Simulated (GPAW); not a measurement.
Computed results, one entry a study.

How AgI absorbs and reflects light. Symmetry: F-43m, No. 216, cubic system. The conventional cell has a = 6.473 Å, b = 6.473 Å, c = 6.473 Å, α = 90.00°, β = 90.00°, γ = 90.00°. I has 4 Ag at 2.80 Å nearest. Nearest to Ag lie 4 I at 2.80 Å. Farther neighbours and most contacts between anions are not listed. The calculation used DFT, PBE, plane-wave PAW (GPAW data sets), scalar-relativistic, RPA, optical limit (and 2 further levels or steps) in GPAW 26.7.0, with response mesh 9×9×9, line width 0.1 eV, local field cutoff 30 eV, cutoff 500 eV, RPA kernel in one of its runs. The electronic dielectric constant ε∞, mean over x, y and z (by symmetry where fewer were run) (RPA) is 5.07. The main peak of Im epsilon, first axis is 5.52 eV and the centre of weight of the strongest loss peak in the window, first axis is 16.4 eV. It took 3 runs, 58 s in all on 1 thread of Intel Xeon Platinum 8488C (Sapphire Rapids), shared host (the runs of this entry). At this level (PBE, RPA) AgI has ε∞ = 5.07 and n = 2.30 at 1550 nm, and Im ε peaks at 5.5 eV. On the mesh the gap is 1.34 eV and the least direct gap 1.34 eV. The database entry behind the starting cell differs from later determinations by our own check (about 0.3 % short). In this version of GPAW the matrix elements of the optical limit are incomplete, which can lower ε − 1 by up to a tenth where first-row anions or d states rule, and shift it by more in d metals. Excitons and phonon-assisted transitions are missing; PBE gaps are as a rule too small, which pulls the onset down and ε∞ up. Distinct maxima of Im ε, read by a parabola through the highest points, lie at 3.81 eV (4.8), 5.52 eV (7.1), 6.94 eV (5.8) and 7.87 eV (4.8). Spin-orbit coupling is left out although heavy atoms are present.

```xyz
2
Lattice="0.0000 3.2365 3.2365 3.2365 0.0000 3.2365 3.2365 3.2365 0.0000" Properties=species:S:1:pos:R:3 pbc="T T T"
I     4.8548    4.8548    4.8548
Ag    0.0000    0.0000    0.0000
```

[Machine, clock and banner lines and Python warnings are left out of the logs.]

[Logs are printed without paths, hosts, clocks, repeated set-up lines and the standing remarks that a program may print on its own settings, such as how far it seeks lower states.]

[Hosts, paths, dates, database ids (printed as entryN), source tags and the programs' standing remarks are cut or masked in the printed files.]
